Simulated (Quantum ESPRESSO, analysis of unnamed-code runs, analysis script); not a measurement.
**Where H_i puts its levels in BeSe (F-43m) (Quantum ESPRESSO)**

Aim: transition levels and formation energies of H_i in BeSe (F-43m), from a cell of 54 host atoms with 1 H put in.

Program: Quantum ESPRESSO 7.5. Level of theory: Quantum ESPRESSO plane-wave DFT, PBEsol, GBRV 1.5 PBEsol potentials. Results are calculated unless marked as measured.

**1. The starting structure**

The cell holds 55 atoms: 27 Be, 27 Se and 1 H. Its edges and angles: a = 10.882 Å, b = 10.882 Å, c = 10.882 Å, α = 60.0°, β = 60.0°, γ = 60.0°. It derives from BeSe (space group F-43m). Nearest the centre at fractional (0.530, 0.519, 0.202): H55 at 0.00 Å, Se26 at 1.47 Å, Be45 at 2.13 Å, Be33 at 2.23 Å, Be49 at 2.28 Å, Se20 at 2.50 Å, Se8 at 2.59 Å, Se30 at 2.63 Å.

As a file:

```
CELL_PARAMETERS angstrom
0.00000 7.69474 7.69474
7.69474 0.00000 7.69474
7.69474 7.69474 0.00000
ATOMIC_POSITIONS crystal
Be 0.00000 0.00000 0.00000
Se 0.25000 0.25000 0.25000
Be 0.00000 0.00000 0.33333
Se 0.25000 0.25000 0.58333
Be 0.00000 0.00000 0.66667
Se 0.25000 0.25000 0.91667
Be 0.00000 0.33333 0.00000
Se 0.25000 0.58333 0.25000
Be 0.00000 0.33333 0.33333
Se 0.25000 0.58333 0.58333
Be 0.00000 0.33333 0.66667
Se 0.25000 0.58333 0.91667
Be 0.00000 0.66667 0.00000
Se 0.25000 0.91667 0.25000
Be 0.00000 0.66667 0.33333
Se 0.25000 0.91667 0.58333
Be 0.00000 0.66667 0.66667
Se 0.25000 0.91667 0.91667
Be 0.33333 0.00000 0.00000
Se 0.58333 0.25000 0.25000
Be 0.33333 0.00000 0.33333
Se 0.58333 0.25000 0.58333
Be 0.33333 0.00000 0.66667
Se 0.58333 0.25000 0.91667
Be 0.33333 0.33333 0.00000
Se 0.58333 0.58333 0.25000
Be 0.33333 0.33333 0.33333
Se 0.58333 0.58333 0.58333
Be 0.33333 0.33333 0.66667
Se 0.58333 0.58333 0.91667
Be 0.33333 0.66667 0.00000
Se 0.58333 0.91667 0.25000
Be 0.33333 0.66667 0.33333
Se 0.58333 0.91667 0.58333
Be 0.33333 0.66667 0.66667
Se 0.58333 0.91667 0.91667
Be 0.66667 0.00000 0.00000
Se 0.91667 0.25000 0.25000
Be 0.66667 0.00000 0.33333
Se 0.91667 0.25000 0.58333
Be 0.66667 0.00000 0.66667
Se 0.91667 0.25000 0.91667
Be 0.66667 0.33333 0.00000
Se 0.91667 0.58333 0.25000
Be 0.66667 0.33333 0.33333
Se 0.91667 0.58333 0.58333
Be 0.66667 0.33333 0.66667
Se 0.91667 0.58333 0.91667
Be 0.66667 0.66667 0.00000
Se 0.91667 0.91667 0.25000
Be 0.66667 0.66667 0.33333
Se 0.91667 0.91667 0.58333
Be 0.66667 0.66667 0.66667
Se 0.91667 0.91667 0.91667
H 0.53018 0.51905 0.20242
```

Known beforehand: the electronic dielectric constant, 6.19, and the static one, 7.86, from a response run on this crystal (DFPT, PBEsol, ph.x of Quantum ESPRESSO) at that run's own cell.

The cell's shortest repeat is 10.9 Å.

**2. Quantum ESPRESSO: the charge states**

Each charge needs its own total energy at its own relaxed structure. These runs start from structures relaxed at a lower cutoff in the same cell. A uniform background keeps charged cells neutral.

Method: Quantum ESPRESSO plane-wave DFT, PBEsol, GBRV 1.5 PBEsol potentials. One state in full; the table below says how the others differ.

Input file pw.in:

```
&CONTROL
  calculation = 'relax'
  prefix = 'pwscf'
  outdir = './tmp'
  pseudo_dir = './pseudo'
  tprnfor = .true.
  disk_io = 'low'
  nstep = 70
  forc_conv_thr = 0.00097
  etot_conv_thr = 0.0001
/
&SYSTEM
  ibrav = 0
  nat = 55
  ntyp = 3
  ecutwfc = 40
  ecutrho = 324
  nbnd = 140
  occupations = 'fixed'
  tot_charge = -1
  nosym = .true.
/
&ELECTRONS
  conv_thr = 6d-08
  electron_maxstep = 100
  mixing_beta = 0.5
/
&IONS
  ion_dynamics = 'bfgs'
/
ATOMIC_SPECIES
Be     9.0122 be_pbesol_v1.4.uspp.F.UPF
Se    78.9710 se_pbesol_v1.uspp.F.UPF
H      1.0080 h_pbesol_v1.4.uspp.F.UPF
CELL_PARAMETERS angstrom
   0.0000000000    7.6947378183    7.6947378183
   7.6947378183    0.0000000000    7.6947378183
   7.6947378183    7.6947378183    0.0000000000
ATOMIC_POSITIONS crystal
Be     0.0015698664    0.0110574933   -0.0019709256
Se     0.2496311261    0.2472065208    0.2505109260
[... 5 atom lines left out ...]
Se     0.2485069488    0.5939411312    0.2500860457
[... 11 atom lines left out ...]
Se     0.5984733607    0.2357444895    0.2671247305
[... 5 atom lines left out ...]
Se     0.5863753990    0.5832308565    0.2530640076
Be     0.3656895831    0.3543429895    0.2671173772
[... 2 atom lines left out ...]
Se     0.5814520996    0.5928837057    0.9179169121
Be     0.3325381301    0.6761932492    0.0009355276
[... 1 atom line left out ...]
Be     0.3355401189    0.6693412272    0.3365079496
[... 9 atom lines left out ...]
Be     0.5904460308    0.3565627563    0.0382314649
[... 1 atom line left out ...]
Be     0.6739678212    0.3329924326    0.3400240918
[... 3 atom lines left out ...]
Be     0.6702795871    0.6687030085    0.0022796277
[... 1 atom line left out ...]
Be     0.6701290590    0.6670366335    0.3367220295
[... 3 atom lines left out ...]
H      0.4254110211    0.4115231553    0.0990799414
K_POINTS crystal
1
0.25 0.25 0.25 1.0
```

Input file pp_potential.in:

```
&INPUTPP
  prefix = 'pwscf'
  outdir = './tmp'
  filplot = 'potential.dat'
  plot_num = 11
/
&PLOT
  nfile = 1
  filepp(1) = 'potential.dat'
  iflag = 3
  output_format = 6
  fileout = 'potential.cube'
/
```

Started as:

```bash
> OMP_NUM_THREADS=1 mpirun -n 4 pw.x -in pw.in > pw.out
> OMP_NUM_THREADS=1 mpirun -n 4 pp.x -in pp_potential.in > pp_potential.out
```

Output:

```text
[shortened: banners, details of potentials and solvers, and blank lines are left out]
     bravais-lattice index     =            0
     lattice parameter (alat)  =      20.5640  a.u.
     unit-cell volume          =    6149.0507 (a.u.)^3
     number of atoms/cell      =           55
     number of atomic types    =            3
     number of electrons       =       272.00
     number of Kohn-Sham states=          140
     kinetic-energy cutoff     =      40.0000  Ry
     charge density cutoff     =     324.0000  Ry
     scf convergence threshold =      6.0E-08
     mixing beta               =       0.5000
     number of iterations used =            8  plain     mixing
     energy convergence thresh.=      1.0E-04
     force convergence thresh. =      9.7E-04
     Exchange-correlation= SLA  PW   PSX  PSC
                           (   1   4  10   8   0   0   0)
     nstep                     =           70
     crystal axes: (cart. coord. in units of alat)
               a(1) = (   0.000000   0.707107   0.707107 )
               a(2) = (   0.707107   0.000000   0.707107 )
               a(3) = (   0.707107   0.707107   0.000000 )
     PseudoPot. # 1 for Be read from file:
     be_pbesol_v1.4.uspp.F.UPF
     Pseudo is Ultrasoft, Zval =  4.0
[...]
PseudoPot. # 2 for Se read from file:
     se_pbesol_v1.uspp.F.UPF
     Pseudo is Ultrasoft + core correction, Zval =  6.0
[...]
PseudoPot. # 3 for H  read from file:
     h_pbesol_v1.4.uspp.F.UPF
     Pseudo is Ultrasoft, Zval =  1.0
     atomic species   valence    mass     pseudopotential
     Be                4.00     9.01220     Be( 1.00)
     Se                6.00    78.97100     Se( 1.00)
[...]
k = 0.1768 0.1768 0.1768 ( 26278 PWs)   bands (ev):
   -93.3466 -93.3217 -93.3131 -93.2899 -93.2882 -93.2874 -93.2856 -93.2840
[...]
highest occupied, lowest unoccupied level (ev):     5.7315    8.5783
!    total energy              =   -1931.33003554 Ry
     estimated scf accuracy    <       0.00000003 Ry
[...]
convergence has been achieved in  10 iterations
     Forces acting on atoms (cartesian axes, Ry/au):
     atom    1 type  1   force =     0.00055192    0.00082222   -0.00065120
[...]
Total force =     0.006552     Total SCF correction =     0.000418
[...]
number of scf cycles    =   1
     number of bfgs steps    =   0
     energy             new  =   -1931.3300355398 Ry
     new trust radius        =       0.0024288177 bohr
[...]
ATOMIC_POSITIONS (crystal)
Be               0.0015567688        0.0110258068       -0.0019012827
[...]
Self-consistent Calculation
[...]
k = 0.1768 0.1768 0.1768 ( 26278 PWs)   bands (ev):
   -93.3579 -93.3191 -93.3133 -93.2908 -93.2881 -93.2863 -93.2859 -93.2832
[...]
highest occupied, lowest unoccupied level (ev):     5.7310    8.5784
!    total energy              =   -1931.33016523 Ry
[...]
convergence has been achieved in   7 iterations
     Forces acting on atoms (cartesian axes, Ry/au):
     atom    1 type  1   force =     0.00043817    0.00034575   -0.00046728
[...]
Total force =     0.003646     Total SCF correction =     0.000014
[...]
bfgs converged in   4 scf cycles and   3 bfgs steps
[...]
End of BFGS Geometry Optimization
     Final energy             =   -1931.3301652258 Ry
[...]
ATOMIC_POSITIONS (crystal)
Be               0.0014923778        0.0109238288       -0.0016480347
[...]
JOB DONE.
```

Wall time 5.4 min (4 MPI ranks of Arm Neoverse V1, shared host); peak memory 2.9 GiB; 22 min of CPU time.

The runs, on 4 MPI ranks of Arm Neoverse V1, shared host:

```csv
charge,moment held (μB),k-points,occupations,outcome,force calls,largest force component (eV/Å),time
−1,no spin,"one point at (¼, ¼, ¼)",fixed,converged,4,0.019,5.4 min
−1,no spin,2×2×2 shifted by half a step,fixed,converged,1,0.13,6 min
+1,no spin,"one point at (¼, ¼, ¼)",fixed,converged,3,0.024,4.1 min
+1,no spin,2×2×2 shifted by half a step,fixed,converged,1,0.11,5.9 min
0,1,"one point at (¼, ¼, ¼)",fixed,converged,4,0.017,10 min
0,1,2×2×2 shifted by half a step,fixed,converged,1,0.17,13 min
```

**3. Corrections and levels**

A charged cell interacts with its periodic copies and the background. The energy of a point charge, screened by the host's static dielectric constant, removes the leading part. The potential at far atoms (Gaussian weight of 0.7 Å), less the host's and less the model's, gives a shift, which enters times the charge.

The host is the defect-free supercell at the same k-points; band edges come from the unit cell, dense mesh. Chemical potentials: Be (hcp), H (H2 molecule) and Se (trigonal (grey) selenium), in the same program.

Quantum ESPRESSO, by state, in eV:

| charge | moment (μB) | energy over the host, electrons at the valence top | point-charge term | shift at far sites | its spread | correction |
| --- | --- | --- | --- | --- | --- | --- |
| −1 | 0 | -12.812 | 0.273 | 0.093 | 0.107 | 0.180 |
| +1 | 0 | -12.921 | 0.273 | -0.182 | 0.168 | 0.090 |
| 0 | 1 | -12.907 | 0.000 | -0.021 | 0.025 | 0.000 |

Potentials at atomic sites for charge −1, some of the atoms:

```
atom  distance from the model charge, at the starting site (Å)  potential less the host's (eV)  point-charge model (eV)
Se26                                                     1.519                          -0.106                    0.670
Be49                                                     2.307                          -0.104                    0.270
Se30                                                     2.604                           0.015                    0.187
Be31                                                     3.107                           0.017                    0.083
Se10                                                     3.900                          -0.048                   -0.012
Se14                                                     3.978                          -0.097                   -0.019
 Be7                                                     4.251                           0.139                   -0.038
Se42                                                     4.367                           0.753                   -0.051
Be15                                                     4.737                          -0.094                   -0.063
 Se2                                                     4.922                           0.007                   -0.073
Se44                                                     4.944                          -0.087                   -0.066
 Be9                                                     5.183                          -0.085                   -0.080
Be13                                                     5.240                          -0.070                   -0.083
Be41                                                     5.519                          -0.097                   -0.079
Se34                                                     5.673                          -0.051                   -0.081
Be23                                                     5.808                           0.120                   -0.096
Se40                                                     6.096                           0.011                   -0.111
 Se6                                                     6.369                           0.043                   -0.094
```

Levels between the charges obtained, the lowest state of each, in eV from the valence top:

```
 level  corrected  uncorrected
(+1/0)     -0.077        0.013
(0/−1)      0.276        0.096
```

Limit set by the element alone; other compounds of these elements are not counted. Chemical potentials from the elements' reference states: Be 0.00 eV, Se -1.61 eV, H 0.00 eV. Formation energies (Be-rich), with the Fermi level at the valence top and at the conduction bottom (gap 2.46 eV):

| charge | at valence top (eV) | at conduction bottom (eV) | correction included (eV) |
| --- | --- | --- | --- |
| +1 | 2.76 | 5.22 | 0.09 |
| 0 | 2.68 | 2.68 | 0.00 |
| −1 | 2.96 | 0.50 | 0.18 |

| Fermi level (eV) | lowest formation energy (eV) |
| --- | --- |
| 0.00 | 2.68 |
| 0.22 | 2.68 |
| 0.45 | 2.51 |
| 0.67 | 2.29 |
| 0.89 | 2.07 |
| 1.12 | 1.84 |
| 1.34 | 1.62 |
| 1.56 | 1.39 |
| 1.79 | 1.17 |
| 2.01 | 0.95 |
| 2.23 | 0.73 |
| 2.46 | 0.50 |

Limit set by the element alone; other compounds of these elements are not counted. Chemical potentials from the elements' reference states: Se 0.00 eV, Be -1.61 eV, H 0.00 eV. Formation energies (Se-rich), with the Fermi level at the valence top and at the conduction bottom (gap 2.46 eV):

```csv
charge,at valence top (eV),at conduction bottom (eV),correction included (eV)
+1,2.76,5.22,0.09
0,2.68,2.68,0.00
−1,2.96,0.50,0.18
```

| Fermi level (eV) | lowest formation energy (eV) |
| --- | --- |
| 0.00 | 2.68 |
| 0.22 | 2.68 |
| 0.45 | 2.51 |
| 0.67 | 2.29 |
| 0.89 | 2.07 |
| 1.12 | 1.84 |
| 1.34 | 1.62 |
| 1.56 | 1.39 |
| 1.79 | 1.17 |
| 2.01 | 0.95 |
| 2.23 | 0.73 |
| 2.46 | 0.50 |

**4. Results**

```json
{"gap of the host": "2.46 eV", "formation energy at charge minus 1, Fermi level at the valence top, the exchanged atoms from their elements": "2.96 eV"}
```

With Quantum ESPRESSO, H_i has (0/−1) at 0.28 eV from the valence top, in doubt (see the remarks), in a gap of 2.46 eV (charges −1 to +1 were run). The largest correction, 0.180 eV at charge −1, is 0.273 eV from the point charge and -0.093 eV from the shift. Of the steps between neighbouring charges, (+1/0) (-0.08 eV) lies outside the gap. Where such a step puts a carrier into a host band, it costs more at these k-points than at the band edge (no band-filling term is applied), and its value means little; where the carrier stays bound, the too small gap or a large relaxation puts the step outside. (0/−1) stands at 0.28 eV corrected and at 0.12 eV with the shift of the neutral cell alone; the second value is within 0.25 eV of a band edge or past it. The correction assumes a bound carrier. At charge 0 the lowest empty level stands within 0.1 eV of the host's valence top or under it, so that hole isn't clearly bound. The largest move off an ideal site is 2.9 Å at charge −1 and 3.0 Å at +1; each charge was relaxed from one start, so a lower structure may have been missed. The added atom ends up to 2.9 Å from its starting site, where the model charge stands; other sites weren't tried, so a charge may sit in a place that isn't its lowest. The potential shift scatters over the far sites; times the charge that is up to 0.17 eV, a measure of how far the corrections hold. At the relaxations' single k-point the defect-free supercell missed the unit cell's energy by 0.07 eV an atom, so the energies were taken again on a 2×2×2 mesh, where forces reach 0.17 eV/Å: the structures are not quite minima there. The foreign element is taken from its own standard phase; compounds that it forms with the host's elements would lower its chemical potential, for oxides and fluorides by several eV, and raise these energies as much. The elemental reference is the H2 molecule, taken at 0 K, with no correction of the binding and no zero-point energy. Keep in mind: PBEsol makes the gap too small and tends to spread out bound carriers; force components of up to 0.17 eV/Å remain in a run at the final settings.

[Logs are printed without paths, hosts, clocks, repeated set-up lines and the standing remarks that a program may print on its own settings, such as how far it seeks lower states.]

[Hosts, paths, dates, database ids (printed as entryN), source tags and the programs' standing remarks are cut or masked in the printed files.]

[Where a table of states has a column of steps, it counts the stored structures, which are thinned; the runs took as many ionic steps or more.]

[For some hosts the program warned that the k-mesh of the response run may be too coarse for force constants and the static dielectric constant; such warnings are not shown here.]
